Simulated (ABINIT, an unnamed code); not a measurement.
## AlN (Fm-3m): elastic constants by linear response

How stiff is AlN (Fm-3m), and how do its ions respond?

Main program and level: ABINIT 10.8.3; DFT LDA, scalar-relativistic, plane waves, PseudoDojo norm-conserving pseudopotentials.

## 1. Starting point

It takes space group Fm-3m (No. 225, cubic). Conventional cell: a = 4.004 Å, b = 4.004 Å, c = 4.004 Å, α = 90.00°, β = 90.00°, γ = 90.00°. Nearest to Al lie 6 N at 2.00 Å. Nearest to N lie 6 Al at 2.00 Å. Farther neighbours and most contacts between anions are not listed.

## 2. Relaxing the cell and atoms

Frequencies change by per cents with a per cent of volume, so the structure is first brought to rest at this level of theory.

The starting cell comes from a relaxation made beforehand in the unnamed code (LDA, PseudoDojo NC).

The input, relax.abi:

```
# relaxation
ionmov 2
optcell 2
dilatmx 1.08
ntime 40
tolmxf 1.0d-05
tolvrs 1.0d-14
prtwf 0
prtden 0
chksymtnons 0

# basis, mesh and filling
ecut 36.0
ecutsm 0.5
ngkpt 8 8 8
nshiftk 1
shiftk 0.0 0.0 0.0
istwfk *1
occopt 1
nband 4
nstep 100
diemac 9.0
prtebands 0
prtgsr 0
useylm 1

# cell and atoms
acell 3*1.0 Angstrom
rprim 
    -2.001910693 0.0 2.001910693
    0.0 2.001910693 2.001910693
    -2.001910693 2.001910693 0.0
ntypat 2
znucl 13 7
natom 2
typat 1 2
xred 
    0.5 0.5 0.5
    0.0 0.0 0.0
pp_dirpath "./pseudo"
pseudos "Al.upf, N.upf"
```

Run with:

```sh
$ OMP_NUM_THREADS=1 mpirun -n 2 abinit relax.abi > relax.log
```

Numbers of over 12 decimals in the logs are rounded to 6 here.

relax.abo, the main output file:

```text
[banners, grids, parts of the stress and lines that vanish by symmetry left out]
- input  file    -> relax.abi
- output file    -> relax.abo
- root for input  files -> relaxi
[...]
Symmetries : space group Fm -3 m (#225); Bravais cF (face-center cubic)
[...]
mpw =        1424          nfft =       32768          nkpt =          29
[...]
== DATASET  1 ==================================================================
[...]
cutoff_energies: {ecut:  36.0, pawecutdg:  -1.0, }
[...]
ETOT  1  -12.719638687503    -1.272E+01 2.099E-01 3.750E+02
 ETOT  2  -12.778975508994    -5.934E-02 1.245E-04 2.313E+02
 ETOT  3  -12.835929714527    -5.695E-02 1.208E-03 2.055E+00
 ETOT  4  -12.836351545601    -4.218E-04 9.152E-06 2.204E-02
 ETOT  5  -12.836356464477    -4.919E-06 7.741E-08 2.606E-06
[...]
At SCF step   10       vres2   =  6.21E-17 < tolvrs=  1.00E-14 =>converged.
[...]
sigma(1 1)=  8.01733600E-07  sigma(3 2)=  0.00000000E+00
  sigma(2 2)=  8.01733600E-07  sigma(3 1)=  0.00000000E+00
  sigma(3 3)=  8.01733600E-07  sigma(2 1)=  0.00000000E+00
[...]
convergence: {deltae:  2.665E-14, res2:  6.210E-17, residm:  2.362E-17, diffor: null, }
etotal    :  -1.28363565E+01
[...]
ETOT  1  -12.836356452562    -1.284E+01 9.017E-11 8.415E-05
[...]
At SCF step    6       vres2   =  3.57E-15 < tolvrs=  1.00E-14 =>converged.
[...]
sigma(1 1)=  1.13416767E-07  sigma(3 2)=  0.00000000E+00
  sigma(2 2)=  1.13416767E-07  sigma(3 1)=  0.00000000E+00
  sigma(3 3)=  1.13416767E-07  sigma(2 1)=  0.00000000E+00
[...]
convergence: {deltae: -6.217E-14, res2:  3.568E-15, residm:  4.237E-17, diffor: null, }
etotal    :  -1.28363565E+01
[...]
ETOT  1  -12.836356470475    -1.284E+01 2.698E-12 2.285E-06
[...]
ETOT  5  -12.836356470973     1.545E-13 1.097E-16 5.530E-14
 ETOT  6  -12.836356470973     2.700E-13 1.142E-18 7.479E-17
 At SCF step    6       vres2   =  7.48E-17 < tolvrs=  1.00E-14 =>converged.
[...]
sigma(1 1)=  1.30841373E-10  sigma(3 2)=  0.00000000E+00
  sigma(2 2)=  1.30841373E-10  sigma(3 1)=  0.00000000E+00
  sigma(3 3)=  1.30841374E-10  sigma(2 1)=  0.00000000E+00
[...]
convergence: {deltae:  2.700E-13, res2:  7.479E-17, residm:  1.142E-18, diffor: null, }
etotal    :  -1.28363565E+01
[...]
At Broyd/MD step   3, gradients are converged :
[...]
sigma(1 1)=  1.30841373E-10  sigma(3 2)=  0.00000000E+00
  sigma(2 2)=  1.30841373E-10  sigma(3 1)=  0.00000000E+00
  sigma(3 3)=  1.30841374E-10  sigma(2 1)=  0.00000000E+00
[...]
- sigma(1 1)=  3.84948611E-06  sigma(3 2)=  0.00000000E+00
- sigma(2 2)=  3.84948611E-06  sigma(3 1)=  0.00000000E+00
- sigma(3 3)=  3.84948613E-06  sigma(2 1)=  0.00000000E+00
[...]
fcart     -0.0000000000E+00 -0.0000000000E+00 -0.0000000000E+00
           strten      1.3084137333E-10  1.3084137333E-10  1.3084137419E-10
================================================================================

[key lines of the parts left out:]
pressure_GPa:  -3.8495E-06
Total energy (etotal) [Ha]= -1.28363564709726E+01
```

It took 9.9 s on 2 MPI ranks of Arm Neoverse N1, shared host.

Little changed from the start: no atom moved by 0.005 Å and no cell edge by 0.1 %.

Numbers from this step:

```yaml
volume_per_atom: 8.022 Å³
pressure: -3.85e-6 GPa
```

## 3. Self-consistent run for the response

First-order wavefunctions inherit every error of the ground state, hence the very tight tolvrs. The mesh is shifted off Γ, since shifted meshes converge sums over the zone faster. ecutsm smooths the kinetic energy at the cutoff, which the strain response needs since the basis changes with the cell.

The input, gs.abi:

```
# ground state
tolvrs 1.0d-16
prtden 1
prtwf 1

# basis, mesh and filling
ecut 36.0
ecutsm 0.5
ngkpt 6 6 6
nshiftk 4
shiftk 
    0.5 0.5 0.5
    0.5 0.0 0.0
    0.0 0.5 0.0
    0.0 0.0 0.5
istwfk *1
occopt 1
nband 4
nstep 100
diemac 9.0
prtebands 0
prtgsr 0
useylm 1

# cell and atoms
acell 3*1.0 Angstrom
rprim 
    -2.001854611 0.0 2.001854611
    0.0 2.001854611 2.001854611
    -2.001854611 2.001854611 0.0
ntypat 2
znucl 13 7
natom 2
typat 1 2
xred 
    0.5 0.5 0.5
    0.0 0.0 0.0
pp_dirpath "./pseudo"
pseudos "Al.upf, N.upf"
```

Run with:

```sh
$ OMP_NUM_THREADS=1 mpirun -n 2 abinit gs.abi > gs.log
```

gs.abo, the main output file:

```text
[banners, grids, parts of the stress and lines that vanish by symmetry left out]
- input  file    -> gs.abi
- output file    -> gs.abo
- root for input  files -> gsi
[...]
Symmetries : space group Fm -3 m (#225); Bravais cF (face-center cubic)
[...]
mpw =        1128          nfft =       27000          nkpt =          28
[...]
== DATASET  1 ==================================================================
[...]
cutoff_energies: {ecut:  36.0, pawecutdg:  -1.0, }
[...]
ETOT  1  -12.733250611769    -1.273E+01 1.697E-01 3.342E+02
 ETOT  2  -12.767660423801    -3.441E-02 6.685E-05 2.293E+02
 ETOT  3  -12.836122403938    -6.846E-02 1.292E-03 9.978E-01
 ETOT  4  -12.836370648494    -2.482E-04 4.251E-06 1.620E-03
 ETOT  5  -12.836371103728    -4.552E-07 4.238E-08 1.191E-05
[...]
ETOT 11  -12.836371107969     2.132E-14 5.714E-19 5.405E-16
 ETOT 12  -12.836371107969     1.048E-13 1.335E-20 7.467E-20
 At SCF step   12       vres2   =  7.47E-20 < tolvrs=  1.00E-16 =>converged.
[...]
sigma(1 1)= -1.86627942E-06  sigma(3 2)=  0.00000000E+00
  sigma(2 2)= -1.86627942E-06  sigma(3 1)=  0.00000000E+00
  sigma(3 3)= -1.86627942E-06  sigma(2 1)=  0.00000000E+00
[...]
convergence: {deltae:  1.048E-13, res2:  7.467E-20, residm:  1.335E-20, diffor: null, }
etotal    :  -1.28363711E+01
[...]
sigma(1 1)= -1.86627942E-06  sigma(3 2)=  0.00000000E+00
  sigma(2 2)= -1.86627942E-06  sigma(3 1)=  0.00000000E+00
  sigma(3 3)= -1.86627942E-06  sigma(2 1)=  0.00000000E+00
[...]
- sigma(1 1)= -5.49078363E-02  sigma(3 2)=  0.00000000E+00
- sigma(2 2)= -5.49078363E-02  sigma(3 1)=  0.00000000E+00
- sigma(3 3)= -5.49078363E-02  sigma(2 1)=  0.00000000E+00
[...]
fcart     -0.0000000000E+00 -0.0000000000E+00 -0.0000000000E+00
           strten     -1.8662794240E-06 -1.8662794240E-06 -1.8662794240E-06
================================================================================

[key lines of the parts left out:]
pressure_GPa:   5.4908E-02
```

Run time: 7 s. Hardware: 2 MPI ranks.

Read from the output:

| Property | Result |
| --- | --- |
| pressure | 0.05491 GPa |

The cell stands at 0.055 GPa, close enough for phonons.

## 4. Empty bands

Empty bands on the ground state's density check that the gap assumed so far is there in this cell.

The input, gap.abi:

```
# empty bands on the ground state's density
iscf -2
getden_filepath "gso_DEN"
tolwfr 1.0d-12
nbdbuf 2
prtwf 0

# basis, mesh and filling
ecut 36.0
ecutsm 0.5
ngkpt 8 8 8
nshiftk 1
shiftk 0.0 0.0 0.0
istwfk *1
occopt 1
nband 8
nstep 100
diemac 9.0
prtebands 0
prtgsr 0
useylm 1

# cell and atoms
acell 3*1.0 Angstrom
rprim 
    -2.001854611 0.0 2.001854611
    0.0 2.001854611 2.001854611
    -2.001854611 2.001854611 0.0
ntypat 2
znucl 13 7
natom 2
typat 1 2
xred 
    0.5 0.5 0.5
    0.0 0.0 0.0
pp_dirpath "./pseudo"
pseudos "Al.upf, N.upf"
```

Run with:

```sh
$ OMP_NUM_THREADS=1 mpirun -n 2 abinit gap.abi > gap.log
```

gap.abo, the main output file:

```text
[banners, grids, parts of the stress and lines that vanish by symmetry left out]
- input  file    -> gap.abi
- output file    -> gap.abo
- root for input  files -> gapi
[...]
Symmetries : space group Fm -3 m (#225); Bravais cF (face-center cubic)
[...]
mpw =        1139          nfft =       27000          nkpt =          29
[...]
== DATASET  1 ==================================================================
[...]
cutoff_energies: {ecut:  36.0, pawecutdg:  -1.0, }
[...]
-outvars: echo values of variables after computation
            acell      1.8897261259E+00  1.8897261259E+00  1.8897261259E+00 Bohr
================================================================================
```

The job ended after 6.5 s (2 MPI ranks; 13 s of CPU time).

This step gave:

- gap on the k-mesh: 4.767 eV

In this cell the gap on the mesh is 4.8 eV, indirect (smallest direct 6.2 eV), so fixed occupations hold.

## 5. Zone-centre response

The derivative of the wavefunctions by k comes first, since the response to a field is built on it; then the field and the displacements that symmetry doesn't supply are solved at q = 0. Strain perturbations add the elastic tensor; with an inversion centre the piezoelectric one vanishes.

It reads the wavefunctions written in step 3.

The input, dfpt_gamma.abi:

```
ndtset 2

# common to the responses
getwfk_filepath "gso_WFK"
kptopt 2
nqpt 1
qpt 0.0 0.0 0.0
asr 0
chneut 0

# d/dk
rfelfd1 2
rfdir1 1 1 1
iscf1 -3
tolwfr1 1.0d-20

# displacements, field, strain
rfphon2 1
rfatpol2 1 2
rfdir2 1 1 1
rfelfd2 3
getddk2 1
rfstrs2 3
tolvrs2 1.0d-10
prtwf2 0

# basis, mesh and filling
ecut 36.0
ecutsm 0.5
ngkpt 6 6 6
nshiftk 4
shiftk 
    0.5 0.5 0.5
    0.5 0.0 0.0
    0.0 0.5 0.0
    0.0 0.0 0.5
istwfk *1
occopt 1
nband 4
nstep 100
diemac 9.0
prtebands 0
prtgsr 0
useylm 1

# cell and atoms
acell 3*1.0 Angstrom
rprim 
    -2.001854611 0.0 2.001854611
    0.0 2.001854611 2.001854611
    -2.001854611 2.001854611 0.0
ntypat 2
znucl 13 7
natom 2
typat 1 2
xred 
    0.5 0.5 0.5
    0.0 0.0 0.0
pp_dirpath "./pseudo"
pseudos "Al.upf, N.upf"
```

Run with:

```sh
$ OMP_NUM_THREADS=1 mpirun -n 2 abinit dfpt_gamma.abi > dfpt_gamma.log
```

dfpt_gamma.abo, the main output file:

```text
[banners, grids, parts of the stress and lines that vanish by symmetry left out]
- input  file    -> dfpt_gamma.abi
- output file    -> dfpt_gamma.abo
- root for input  files -> dfpt_gammai
[...]
DATASET    1 : space group Fm -3 m (#225); Bravais cF (face-center cubic)
[...]
nfft =       27000          nkpt =         432
[...]
DATASET    2 : space group Fm -3 m (#225); Bravais cF (face-center cubic)
[...]
nfft =       27000          nkpt =         432
[...]
== DATASET  1 ==================================================================
[...]
cutoff_energies: {ecut:  36.0, pawecutdg:  -1.0, }
[...]
-  7.00000   5.00000  180309                  znucl, zion, pspdat
[...]
Perturbation : derivative vs k along direction   1
[...]
-ETOT  1  -16.827346885487     -1.683E+01 2.503E+00 0.000E+00
 ETOT  2  -16.876761826040     -4.941E-02 6.645E-02 0.000E+00
 ETOT  3  -16.877167578190     -4.058E-04 1.381E-04 0.000E+00
 ETOT  4  -16.877172481438     -4.903E-06 7.606E-06 0.000E+00
 ETOT  5  -16.877172553683     -7.225E-08 5.487E-08 0.000E+00
[...]
At SCF step   13   max residual=  9.99E-21 < tolwfr=  1.00E-20 =>converged.
[...]
Perturbation : derivative vs k along direction   2
[...]
-ETOT  1  -16.827346884261     -1.683E+01 2.503E+00 0.000E+00
[...]
At SCF step   13   max residual=  9.99E-21 < tolwfr=  1.00E-20 =>converged.
[...]
Perturbation : derivative vs k along direction   3
[...]
-ETOT  1  -16.827346883035     -1.683E+01 2.503E+00 0.000E+00
[...]
At SCF step   13   max residual=  9.99E-21 < tolwfr=  1.00E-20 =>converged.
[...]
1        1       1.3976226020    0.0000000000
     1        2      -0.6988113010   -0.0000000000
     1        3      -0.6988113010   -0.0000000000
     2        1      -0.6988113010   -0.0000000000
     2        2       1.3976226020   -0.0000000000
     2        3       0.6988113010   -0.0000000000
     3        1      -0.6988113010   -0.0000000000
     3        2       0.6988113010   -0.0000000000
     3        3       1.3976226020   -0.0000000000
[...]
== DATASET  2 ==================================================================
[...]
cutoff_energies: {ecut:  36.0, pawecutdg:  -1.0, }
[...]
Perturbation : displacement of atom   1   along direction   1
[...]
-ETOT  1   2.439670     -1.420E+01 1.227E-01 2.963E+02
[...]
At SCF step    8       vres2   =  3.10E-13 < tolvrs=  1.00E-10 =>converged.
[...]
Perturbation : displacement of atom   2   along direction   1
[...]
-ETOT  1   5.121283     -1.040E+03 3.159E+00 3.748E+03
[...]
At SCF step    8       vres2   =  1.33E-11 < tolvrs=  1.00E-10 =>converged.
[...]
Perturbation : homogeneous electric field along direction   1
[...]
-ETOT  1  -69.073484644332     -6.907E+01 4.230E+00 4.323E+03
[...]
At SCF step    8       vres2   =  3.67E-12 < tolvrs=  1.00E-10 =>converged.
[...]
-ETOT  1   4.254691     -1.583E+01 9.642E+00 4.700E+03
[...]
At SCF step    9       vres2   =  1.23E-12 < tolvrs=  1.00E-10 =>converged.
[...]
-ETOT  1   4.254017     -1.583E+01 9.642E+00 4.699E+03
[...]
-ETOT  1   4.256956     -1.583E+01 9.642E+00 4.703E+03
[...]
-ETOT  1   1.354656     -6.771E+00 2.981E+00 5.358E+02
[...]
-ETOT  1   1.354713     -6.771E+00 2.981E+00 5.358E+02
[...]
At SCF step    7       vres2   =  1.77E-12 < tolvrs=  1.00E-10 =>converged.
[...]
-ETOT  1   1.354641     -6.771E+00 2.981E+00 5.358E+02
[...]
ETOT  6   1.216988     -1.289E-10 1.245E-11 1.621E-09
 ETOT  7   1.216988     -1.444E-12 2.681E-13 1.689E-12
 At SCF step    7       vres2   =  1.69E-12 < tolvrs=  1.00E-10 =>converged.
[...]
Dielectric tensor, in cartesian coordinates,
[...]
1    4   1    4         4.9556913489        -0.0000000000
   1    4   2    4        -0.0000000000        -0.0000000000
   1    4   3    4        -0.0000000000        -0.0000000000
   2    4   1    4         0.0000000000        -0.0000000000
   2    4   2    4         4.9556913489        -0.0000000000
   2    4   3    4         0.0000000000        -0.0000000000
   3    4   1    4        -0.0000000000        -0.0000000000
   3    4   2    4         0.0000000000        -0.0000000000
   3    4   3    4         4.9556913489        -0.0000000000
  Effective charges, in cartesian coordinates,
[...]
1    1   1    4         2.9268778633         0.0000000000
   2    1   1    4        -0.0000000000         0.0000000000
   3    1   1    4         0.0000000000         0.0000000000
   1    2   1    4        -2.9270523576         0.0000000000
   2    2   1    4         0.0000000000         0.0000000000
[...]
Effective charges, in cartesian coordinates,
[...]
Rigid-atom elastic tensor , in cartesian coordinates,
[...]
Rigid-atom proper piezoelectric tensor, in cartesian coordinates,
[...]
2    4   2    6         0.0000000000         0.0000000000
   2    4   3    6         0.0000000000         0.0000000000
   3    4   1    5         0.0000000000         0.0000000000
   3    4   2    5         0.0000000000         0.0000000000
   3    4   3    5         0.0000000000         0.0000000000
   3    4   1    6         0.0000000000         0.0000000000
   3    4   2    6         0.0000000000         0.0000000000
   3    4   3    6         0.0000000000         0.0000000000
  Phonon wavevector (reduced coordinates) :  0.00000  0.00000  0.00000
 Phonon energies in Hartree :
[...]
Phonon frequencies in cm-1    :
-  1.581745E+00  1.581745E+00  1.581745E+00  4.840121E+02  4.840121E+02
-  4.840121E+02
  Phonon at Gamma, with non-analyticity in the
[...]
Phonon energies in Hartree :
[...]
Phonon frequencies in cm-1    :
-  1.581745E+00  1.581745E+00  1.581754E+00  4.840121E+02  4.840121E+02
-  8.996088E+02
  Phonon at Gamma, with non-analyticity in the
[...]
Phonon energies in Hartree :
[...]
Phonon frequencies in cm-1    :
-  1.581745E+00  1.581745E+00  1.581754E+00  4.840121E+02  4.840121E+02
-  8.996088E+02
  Phonon at Gamma, with non-analyticity in the
[...]
Phonon energies in Hartree :
[...]
Phonon frequencies in cm-1    :
-  1.581745E+00  1.581745E+00  1.581754E+00  4.840121E+02  4.840121E+02
-  8.996088E+02
[...]
fcart2     0.0000000000E+00  0.0000000000E+00  0.0000000000E+00
           strten2     0.0000000000E+00  0.0000000000E+00  0.0000000000E+00
================================================================================
```

It took 5.5 min on 2 MPI ranks.

This step gave:

* miss of the charge sum rule: 1.74e-4 e
* largest acoustic frequency at the zone centre before the sum rule: 1.58 cm⁻¹
* highest optical zone-centre mode (no LO-TO term): 484.0 cm⁻¹
* lowest optical zone-centre mode: 484.0 cm⁻¹
* mean high-frequency dielectric constant: 4.956
* largest Born charge in size (third of the trace): 2.927 e

Born charge (rows field, columns displacement), before the sum rule (e), principal values of the symmetric part by kind of site:

```
atom  atoms with these values    low  middle   high   mean
 Al1                        1   2.93    2.93   2.93   2.93
  N2                        1  -2.93   -2.93  -2.93  -2.93
```

In full for Al1:

```
2.93 0.00 0.00
0.00 2.93 0.00
0.00 0.00 2.93
```

High-frequency dielectric tensor:

```
4.96 0.00 0.00
0.00 4.96 0.00
0.00 0.00 4.96
```

The acoustic modes at Γ come out as far as 1.6 cm⁻¹ from zero, where they should vanish, a small numerical error; the Born charges miss their sum rule by 1.7e-4 e, which is good.

[end of part 1 of 3]

[Host names and launcher messages were left out of these logs when they were recorded.]

[Logs are printed without paths, hosts, clocks, repeated set-up lines and the standing remarks that a program may print on its own settings, such as how far it seeks lower states.]

[Hosts, paths, dates, database ids (printed as entryN), source tags and the programs' standing remarks are cut or masked in the printed files.]
